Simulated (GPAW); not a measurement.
# CuO (Tenorite): convergence and level of theory in optics

Aim: to see which settings the spectrum of CuO (Tenorite) depends on, and what each costs.

Method: DFT, LDA, plane-wave PAW (GPAW data sets), scalar-relativistic, RPA, optical limit, in GPAW 26.7.0.

Report form: the programs' logs are mostly left out.

### Step 1. Set-up

Symmetry: Cc, No. 9, monoclinic system. Conventional cell: a = 4.689 Å, b = 3.427 Å, c = 5.132 Å, α = 90.00°, β = 99.65°, γ = 90.00°. Nearest to Cu lie 4 O at 1.91 to 2.02 Å. O has 4 Cu at 1.91 to 2.02 Å nearest. Farther neighbours and most contacts between anions are not listed.

Structure file:

```cif
data_structure
_symmetry_space_group_name_H-M 'Cc'
_symmetry_Int_Tables_number 9
_cell_length_a 4.6893
_cell_length_b 3.4268
_cell_length_c 5.1321
_cell_angle_alpha 90.000
_cell_angle_beta 99.653
_cell_angle_gamma 90.000
_cell_volume 81.30
loop_
_atom_site_label
_atom_site_type_symbol
_atom_site_symmetry_multiplicity
_atom_site_Wyckoff_symbol
_atom_site_fract_x
_atom_site_fract_y
_atom_site_fract_z
_atom_site_occupancy
Cu1 Cu 4 a 0.25000 0.75320 0.50000 1
O1 O 4 a 0.48850 0.08290 0.75370 1
```

### Step 2. Ground state

The self-consistent density comes first; it also tells whether there is a gap, which decides the occupations and the need for a Drude term.

This step: DFT, LDA, plane-wave PAW (GPAW data sets), scalar-relativistic, ground state (GPAW 26.7.0).

The input, gs.py:

```python
from ase import Atoms
from ase.dft.bandgap import bandgap
from gpaw import GPAW, PW, FermiDirac

atoms = Atoms(['Cu', 'Cu', 'O', 'O'],
              cell=[[2.344650000000, -1.713400000000, 0.000000000000],
                    [2.344650000000, 1.713400000000, 0.000000000000],
                    [-0.860554355200, 0.000000000000, 5.059436392700]],
              scaled_positions=[[0.496800000000, 0.003200000000, 0.500000000000],
                                [0.003200000000, 0.496800000000, 0.000000000000],
                                [0.405600000000, 0.571400000000, 0.753700000000],
                                [0.571400000000, 0.405600000000, 0.253700000000]],
              pbc=[True, True, True])
atoms.calc = GPAW(mode=PW(450), xc='LDA', kpts={'size': (8, 8, 5), 'gamma': True},
                  occupations=FermiDirac(0.05), maxiter=150, txt='gs.txt')
print('energy (eV)', atoms.get_potential_energy())
print('Fermi level (eV)', atoms.calc.get_fermi_level())
print('valence electrons', atoms.calc.get_number_of_electrons())
print('gap (eV)', bandgap(atoms.calc, output=None)[0])
print('direct gap (eV)', bandgap(atoms.calc, direct=True, output=None)[0])
atoms.calc.write('gs.gpw')
```

Launch:

```sh
> OMP_NUM_THREADS=1 python gs.py
```

The job ended after 2 min (1 thread of Arm Neoverse N1, shared host; peak memory 0.22 GiB).

This run has no spin polarisation, although Cu can carry a moment.

Numbers from this step:

* energy: -21.44 eV
* Fermi energy: 6.047 eV
* electrons: 34

There are states at the Fermi level within the smearing, so the occupations stay smeared and the carriers get a Drude term.

### Step 3. Bands for the response

The response needs many more empty bands than the density does.

This step: DFT, LDA, plane-wave PAW (GPAW data sets), scalar-relativistic, bands at fixed density (GPAW 26.7.0).

The input, nscf.py:

```python
from ase.dft.bandgap import bandgap
from gpaw import GPAW, FermiDirac

calc = GPAW('gs.gpw').fixed_density(kpts={'size': (14, 14, 8), 'gamma': True}, nbands=45, convergence={'bands': 39},
                                    occupations=FermiDirac(0.05), txt='nscf.txt')
print('gap (eV)', bandgap(calc, output=None)[0])
print('direct gap (eV)', bandgap(calc, direct=True, output=None)[0])
print('top band over the Fermi level (eV)', min(calc.get_eigenvalues(kpt=k)[38] for k in range(len(calc.get_ibz_k_points()))) - calc.get_fermi_level())
calc.write('full.gpw', mode='all')
```

Launch:

```sh
> OMP_NUM_THREADS=1 python nscf.py
```

It took 19 min on 1 thread; peak memory 0.85 GiB.

### Step 4. Dielectric function, RPA

Local fields let the induced charge screen the field inside the cell, which as a rule lowers ε, most along directions where the density is uneven.

This step: DFT, LDA, plane-wave PAW (GPAW data sets), scalar-relativistic, RPA, optical limit (GPAW 26.7.0).

The input, df.py:

```python
from gpaw.response.df import DielectricFunction

df = DielectricFunction('full.gpw', frequencies={'type': 'nonlinear', 'domega0': 0.03, 'omega2': 8},
                        ecut=50,
                        eta=0.1,
                        nbands=39,
                        rate=0.03,
                        txt='df.txt')
for direction in ['x', 'y', 'z']:
    df.get_dielectric_function(xc='RPA', direction=direction, filename=f'df_{direction}.csv')
```

Launch:

```sh
> OMP_NUM_THREADS=1 python df.py
```

Wall time 2.3 min (1 thread); peak memory 0.32 GiB.

The Im ε has structure finer than the step of the table below, so its rows give means over 1 eV, whole bins alone (the curve runs from 0.305 to 25.0 eV). Peaks (eV: height): E ∥ x 1.8: 7.07, 6.7: 4.46; E ∥ y 1.8: 6.47, 6.4: 5.51; E ∥ z 1.9: 14.4, 4.4: 4.09, 10.7: 3.42.

Sum at mesh points, not converged in k. The Im ε by photon energy; means over each step:

```
photon energy (eV)  E ∥ x  E ∥ y  E ∥ z
                 1   19.8   9.65   12.5
                 2   5.91   5.43   11.5
                 3   2.23   2.71   4.78
                 4   1.46   2.05   2.58
                 5   3.44   4.64   3.34
                 6   4.23   5.09   3.20
                 7   3.89   3.94   3.50
                 8   2.63   2.56   2.23
                 9   2.00   1.68   1.27
                10   1.64   2.20   1.91
                11   2.05   2.63   3.08
                12   2.08   2.15   2.46
                13   2.11   1.76   1.71
                14   2.19   1.61   1.52
                15   2.01   1.75   1.58
                16   1.63   1.49   1.41
                17   1.29   1.25   1.44
                18   1.14   1.11   1.36
                19   1.07   1.13   1.31
                20   1.01  0.891   1.16
                21  0.817  0.722  0.899
                22  0.682  0.677  0.817
                23  0.644  0.671  0.717
                24  0.649  0.718  0.677
```

### Step 5. Carrier damping, 0.4 eV

The carriers' scattering rate is a typed number in the Drude term.

Edit df.py of step 4 so:

```diff
@@ -6,5 +6,5 @@
                         nbands=39,
-                        rate=0.03,
+                        rate=0.4,
                         txt='df.txt')
-for direction in ['x', 'y', 'z']:
+for direction in ['x']:
     df.get_dielectric_function(xc='RPA', direction=direction, filename=f'df_{direction}.csv')
```

Launch:

```sh
> OMP_NUM_THREADS=1 python df.py
```

The job ended after 2.3 min (1 thread; peak memory 0.32 GiB).

The runs together. Im ε against photon energy; read off at these points:

```
photon energy (eV)  base run  carrier damping, 0.4 eV
               1.0      13.9                        -
               1.8      7.04                     8.89
               2.0      6.91                     8.29
               3.0      2.11                     2.54
               4.0      1.33                     1.51
               5.0      3.70                     3.79
               6.0      4.39                     4.45
               6.7      4.45                     4.49
               7.0      3.97                     4.01
               8.0      2.65                     2.68
               9.0      1.92                     1.94
              10.0      1.70                     1.71
              11.0      2.19                     2.20
              12.0      2.03                     2.04
              13.0      2.12                     2.13
              14.0      2.24                     2.25
              15.0      2.05                     2.06
              16.0      1.61                     1.62
              17.0      1.29                     1.29
              18.0      1.18                     1.18
              19.0      1.06                     1.06
              20.0      1.02                     1.02
              21.0     0.809                    0.810
              22.0     0.668                    0.669
              23.0     0.636                    0.637
              24.0     0.648                    0.649
```

### Step 6. ALDA kernel

The adiabatic LDA kernel adds short-range exchange and correlation to the response; in crystals it binds no excitons.

This step: DFT, LDA, plane-wave PAW (GPAW data sets), scalar-relativistic, linear-response TDDFT with the ALDA kernel, optical limit (GPAW 26.7.0).

The input, df.py:

```python
from gpaw.response.df import DielectricFunction

df = DielectricFunction('full.gpw', frequencies={'type': 'nonlinear', 'domega0': 0.03, 'omega2': 8},
                        ecut=50,
                        eta=0.1,
                        nbands=39,
                        rate=0.03,
                        txt='df.txt')
for direction in ['x']:
    df.get_dielectric_function(xc='ALDA', direction=direction, filename=f'df_{direction}.csv')
```

Launch:

```sh
> OMP_NUM_THREADS=1 python df.py
```

Run time: 2.4 min. Hardware: 1 thread; peak memory 0.52 GiB.

The Im ε has structure finer than the step of the table below, so its rows give means over 1 eV, whole bins alone (the curve runs from 0.305 to 25.0 eV). Peaks (eV: height): base run 1.8: 7.07, 6.7: 4.46; ALDA kernel 1.8: 7.12, 6.7: 4.55, 11.8: 2.31.

The runs together. Im ε against photon energy; means over each step:

```
photon energy (eV)  base run  ALDA kernel
                 1      19.8         19.8
                 2      5.91         5.93
                 3      2.23         2.23
                 4      1.46         1.48
                 5      3.44         3.49
                 6      4.23         4.32
                 7      3.89         3.91
                 8      2.63         2.61
                 9      2.00         2.00
                10      1.64         1.66
                11      2.05         2.12
                12      2.08         2.14
                13      2.11         2.18
                14      2.19         2.25
                15      2.01         2.06
                16      1.63         1.67
                17      1.29         1.34
                18      1.14         1.18
                19      1.07         1.15
                20      1.01         1.02
                21     0.817        0.811
                22     0.682        0.684
                23     0.644        0.647
                24     0.649        0.655
```

### Step 7. Fewer bands

The geometry of step 4 again, with the band count changed.

How many empty bands does the window need?

This step: DFT, LDA, plane-wave PAW (GPAW data sets), scalar-relativistic, RPA, optical limit (GPAW 26.7.0).

The input, df.py:

```python
from gpaw.response.df import DielectricFunction

df = DielectricFunction('full.gpw', frequencies={'type': 'nonlinear', 'domega0': 0.03, 'omega2': 8},
                        ecut=50,
                        eta=0.1,
                        nbands=24,
                        rate=0.03,
                        txt='df.txt')
for direction in ['x']:
    df.get_dielectric_function(xc='RPA', direction=direction, filename=f'df_{direction}.csv')
```

Launch:

```sh
> OMP_NUM_THREADS=1 python df.py
```

The job ended after 69 s (1 thread; peak memory 0.32 GiB).

Read-outs, printed or worked out from the files:

| Property | Result |
| --- | --- |
| centre of weight of the strongest loss peak in the window | 3.382 eV |

The runs together. The Im ε by photon energy; read off at these points:

```
photon energy (eV)  base run  fewer bands
               1.0      13.9         14.0
               1.8      7.04         7.05
               2.0      6.91         6.92
               3.0      2.11         2.11
               4.0      1.33         1.33
               5.0      3.70         3.70
               6.0      4.39         4.40
               6.7      4.45         4.51
               7.0      3.97         4.03
               8.0      2.65         2.69
               9.0      1.92         1.93
              10.0      1.70         1.71
              11.0      2.19         2.23
              12.0      2.03            -
              13.0      2.12            -
              14.0      2.24            -
              15.0      2.05            -
              16.0      1.61            -
              17.0      1.29            -
              18.0      1.18            -
              19.0      1.06            -
              20.0      1.02            -
              21.0     0.809            -
              22.0     0.668            -
              23.0     0.636            -
              24.0     0.648            -
```

### Step 8. Summary of results

In words: The carriers' damping of 0.03 eV is typed, not computed; it shapes the response at the lowest energies. The run has no spin polarisation; magnetic order or correlation, untested here, could change the spectrum. In this version of GPAW the matrix elements of the optical limit are incomplete, which can lower ε − 1 by up to a tenth where first-row anions or d states rule, and shift it by more in d metals. GPAW's carrier term has the form −ωp²/(ω + i·rate)², which damps like twice the rate and fails at low energy, so the curves leave the lowest energies out. In the base run the sum runs over mesh points 0.16 Å⁻¹ apart with no interpolation, so peaks are partly noise of the mesh, and the Drude plasma energy, a sum over the Fermi surface, isn't converged.

[Machine, clock and banner lines and Python warnings are left out of the logs.]

[Logs are printed without paths, hosts, clocks, repeated set-up lines and the standing remarks that a program may print on its own settings, such as how far it seeks lower states.]

[Hosts, paths, dates, database ids (printed as entryN), source tags and the programs' standing remarks are cut or masked in the printed files.]
